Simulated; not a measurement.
# How many bands does the GW gap of PbI2 (P6_3mc) need?, part 2 of 2

How do accuracy and time trade against each other in G0W0 on PbI2 (P6_3mc)?

G0W0 on LDA, plane waves, PAW. Known limits of the many-body steps: not at the basis limit; no spin-orbit coupling.

So far. Step 4 (1263 empty bands, screening to 170 eV): Against the run with 6×6×2 mesh, 587 empty bands, screening to 102 eV, the gap moves by +0.09 eV.

## 5. Changing the frequency model: 6×6×2 mesh, 1263 empty bands, screening to 170 eV, plasmon pole

A plasmon pole stands in for the full frequency dependence of the screening; this run shows what that costs in accuracy.

Input file input.yaml:

```yaml
crystal:
  lattice:
    - [4.557, 0.0, 0.0]
    - [-2.2785, 3.946477765, 0.0]
    - [0.0, 0.0, 13.958]
  atoms:
    - { symbol: Pb, position: [0.3333333333, 0.6666666667, 0.0] }
    - { symbol: Pb, position: [0.6666666667, 0.3333333333, 0.5] }
    - { symbol: I, position: [0.3333333333, 0.6666666667, 0.367] }
    - { symbol: I, position: [0.6666666667, 0.3333333333, 0.867] }
    - { symbol: I, position: [0.0, 0.0, 0.633] }
    - { symbol: I, position: [0.0, 0.0, 0.133] }
kpoints:
  mp_grid: { grid: [6, 6, 2] }
hamiltonian:
  xc: lda
scf:
  occupations: { method: fixed }
gw:
  n_empty_bands: 1263
  ecut_chi: 170.0
  qp_bands: [v2, c2]
  qp_kpoints: band_edges
  screening: { model: godby_needs }
```

The run is started by

```bash
$ dft run input.yaml --threads 3 --pin off --max-ram 64512MiB --backend cuda --events-out ev --progress --plain --runs-dir out --devices 1 --max-vram 24GiB  # rebuilt from the run's record
```

Numbers of over 12 decimals in the logs are rounded to 6 here.

Log:

```text
GPUs: using 1 of 1 available (devices: 1).
[...]
GPU FFT provider: cuFFT
GPU libraries: cuBLAS 13.8.2, cuFFT 12.4.0, cuSOLVER 12.3.4
Crystal: 6 atoms, lattice volume = 251.022 Å³
Basis set: ecut = 420 eV, 4937 PW (Γ)
Bands: 58, of which v1, the nominal top of the filled ones, is band 48 counted from 1 (47 counted from 0)
Symmetry: 12 space group operations
[...]
k-points: 14 of 72
[...]
1    50      7.0138    -7.6404    -3.4954   -11.6002  0.8136     7.4793     7.4780  root
[...]
13    47      4.4486   -16.8651     1.2374   -14.9900  0.7895     3.8081     3.8109  root
    13    48      4.4486   -16.8651     1.2374   -14.9900  0.7895     3.8081     3.8109  root
    13    49      8.4663    -8.7450    -3.6970   -12.9686  0.8047     8.9947     8.9929  root
    13    50      8.4663    -8.7450    -3.6970   -12.9686  0.8047     8.9947     8.9929  root
[key lines of the parts left out:]
SCF converged after 7 iterations
Free energy (F): -52631.606971 eV
Fermi energy:    4.856360 eV
```

Wall time 4.3 min (1 × NVIDIA H100 80GB HBM3 (shared by 3 runs) with 3 threads of AMD EPYC 7R13 (Zen 3), shared host); peak memory 14 GiB.

Numbers from this step:

* bands summed: 1311
* plasmon-pole fit frequency: 22.96 eV
* RPA ε∞ on this mesh (eigenvalues): 4.907, 6.608, 6.608
* plane waves in the screening matrix: 1265
* G0W0 gap on the mesh: 3.094 eV
* k of the valence top: 0, 0, 0
* k of the conduction bottom: 0, 0, 0
* starting gap on the mesh: 2.031 eV
* least direct G0W0 gap on the computed points: 3.094 eV

Against the run with 6×6×2 mesh, 1263 empty bands, screening to 170 eV, the gap moves by −0.03 eV.

## 6. Changing the files and raising the bands: 6×6×2 mesh, 1872 empty bands, screening to 221 eV, hard PAW files

Other atomic data (hard PAW) test the pseudisation: the cutoff goes from 420 to 580 eV and the valence electrons from 96 to 112, which opens shells that were frozen. Bands and screening cutoff change too, so the step is no clean test of the files.

Edit input.yaml of step 5 so:

```diff
@@ -16,2 +16,3 @@
   xc: lda
+  pseudopotentials: { kind: paw, source: dft }
 scf:
@@ -19,6 +20,6 @@
 gw:
-  n_empty_bands: 1263
-  ecut_chi: 170.0
+  n_empty_bands: 1872
+  ecut_chi: 221.0
   qp_bands: [v2, c2]
   qp_kpoints: band_edges
-  screening: { model: godby_needs }
+  screening: { model: contour_deformation }
```

Log:

```text
GPUs: using 1 of 1 available (devices: 1).
[...]
GPU FFT provider: cuFFT
GPU libraries: cuBLAS 13.8.2, cuFFT 12.4.0, cuSOLVER 12.3.4
Crystal: 6 atoms, lattice volume = 251.022 Å³
Basis set: ecut = 580 eV, 7957 PW (Γ)
Bands: 68, of which v1, the nominal top of the filled ones, is band 56 counted from 1 (55 counted from 0)
Symmetry: 12 space group operations
[...]
k-points: 14 of 72
[...]
1    58      7.5647    -7.6289    -3.5909   -11.5899  0.7927     7.9366     7.9347  root
[...]
13    55      4.9987   -16.8230     1.1476   -14.9480  0.7566     4.2612     4.2714  root
    13    56      4.9987   -16.8230     1.1476   -14.9480  0.7566     4.2612     4.2714  root
    13    57      9.0185    -8.7319    -3.8235   -12.9525  0.7750     9.4183     9.4156  root
    13    58      9.0185    -8.7319    -3.8235   -12.9525  0.7750     9.4183     9.4156  root
[key lines of the parts left out:]
SCF converged after 8 iterations
Free energy (F): -59409.795260 eV
Fermi energy:    5.406593 eV
```

The job ended after 6.6 min (1 × NVIDIA H100 80GB HBM3 (shared by 3 runs) with 3 threads; peak memory 14 GiB; 11 min of CPU time).

Numbers from this step:

| Item | Value |
| --- | --- |
| bands summed | 1928 |
| RPA ε∞ on this mesh (eigenvalues) | 4.907, 6.606, 6.606 |
| plane waves in the screening matrix | 1905 |
| G0W0 gap on the mesh | 3.118 eV |
| k of the valence top | 0, 0, 0 |
| k of the conduction bottom | 0, 0, 0 |
| starting gap on the mesh | 2.032 eV |
| least direct G0W0 gap on the computed points | 3.118 eV |

Against the run with 6×6×2 mesh, 1263 empty bands, screening to 170 eV, the gap moves by −0.010 eV.

## 7. The runs together

Times are wall times on 1 × NVIDIA H100 80GB HBM3 (shared by 3 runs) with 3 threads of AMD EPYC 7R13 (Zen 3), shared host, good to a factor of about two.

```tsv
mesh	files	frequency	bands summed	cutoff (eV)	start (eV)	G0W0 (eV)	time	host memory (GiB)
6×6×2	default PAW	contour deformation	255	51	2.031	2.872	30 s	1.6
6×6×2	default PAW	contour deformation	635	102	2.031	3.037	98 s	2.9
6×6×2	default PAW	contour deformation	1311	170	2.031	3.128	2.4 min	6.9
6×6×2	default PAW	plasmon pole	1311	170	2.031	3.094	4.3 min	14
6×6×2	hard PAW	contour deformation	1928	221	2.032	3.118	6.6 min	14
```

The parts of the quasiparticle energy at the two band edges (eV; QP = start + Σx + Σc − Vxc):

```tsv
run	edge	start	Σx	Σc	Vxc	Z	QP
255 bands	valence top	4.86	-17.29	1.58	-15.71	0.77	4.85
255 bands	conduction bottom	6.89	-7.53	-3.18	-11.54	0.80	7.72
635 bands	valence top	4.86	-17.29	1.15	-15.71	0.76	4.42
635 bands	conduction bottom	6.89	-7.53	-3.44	-11.54	0.80	7.46
1311 bands	valence top	4.86	-17.29	0.93	-15.71	0.76	4.21
1311 bands	conduction bottom	6.89	-7.53	-3.57	-11.54	0.80	7.33
```

## 8. Summary of results

| Quantity | Value |
| --- | --- |
| 255 bands, 51 eV | 2.872 eV |
| 635 bands, 102 eV | 3.037 eV |
| 1311 bands, 170 eV | 3.128 eV |
| estimated limit in bands and cutoff | 3.21 eV |
| mesh and start | 6×6×2, LDA |

What this shows: A line in one over the bands through the two highest rungs gives 3.21 eV, +0.08 eV from the top rung; the pair below gives 3.15 eV, so the estimate is still climbing. The rungs stand 0.34 eV (255 bands), 0.17 eV (635 bands) and 0.08 eV (1311 bands) from it. From 255 to 1311 bands the gap moves by +0.26 eV while the time grows 4.8-fold. Σc changes by −0.65 eV at the valence top and −0.39 eV at the conduction bottom, so the levels themselves move more than the gap between them. The plasmon-pole model gives −0.03 eV against contour deformation, 3 % of the correction, and saved no time in this program. With hard PAW files and 1928 bands the gap is 3.12 eV; the line for the default PAW files gives 3.15 eV at that count, a difference of −0.04 eV that holds the line's own error too. The cheapest rung within 0.1 eV of this estimate is that with 1311 bands (2.4 min). Where an edge is built on 6p states of lead, bismuth or thallium, scalar-relativistic gaps usually stand too wide, by a few tenths to over one eV. The many-body steps are scalar-relativistic: spin-orbit coupling is not in them.

[Paths, hosts, dates, memory and timing lines, banners, echoed tables and standing remarks are left out of the program output.]

[Logs are printed without paths, hosts, clocks, repeated set-up lines and the standing remarks that a program may print on its own settings, such as how far it seeks lower states.]

[Runs of the session that timed out or met a known fault of the program may be left out.]

[Cells called generated may have been cut or substituted from an entry of the Crystallography Open Database or the Materials Project.]

[Hosts, paths, dates, database ids (printed as entryN), source tags and the programs' standing remarks are cut or masked in the printed files.]
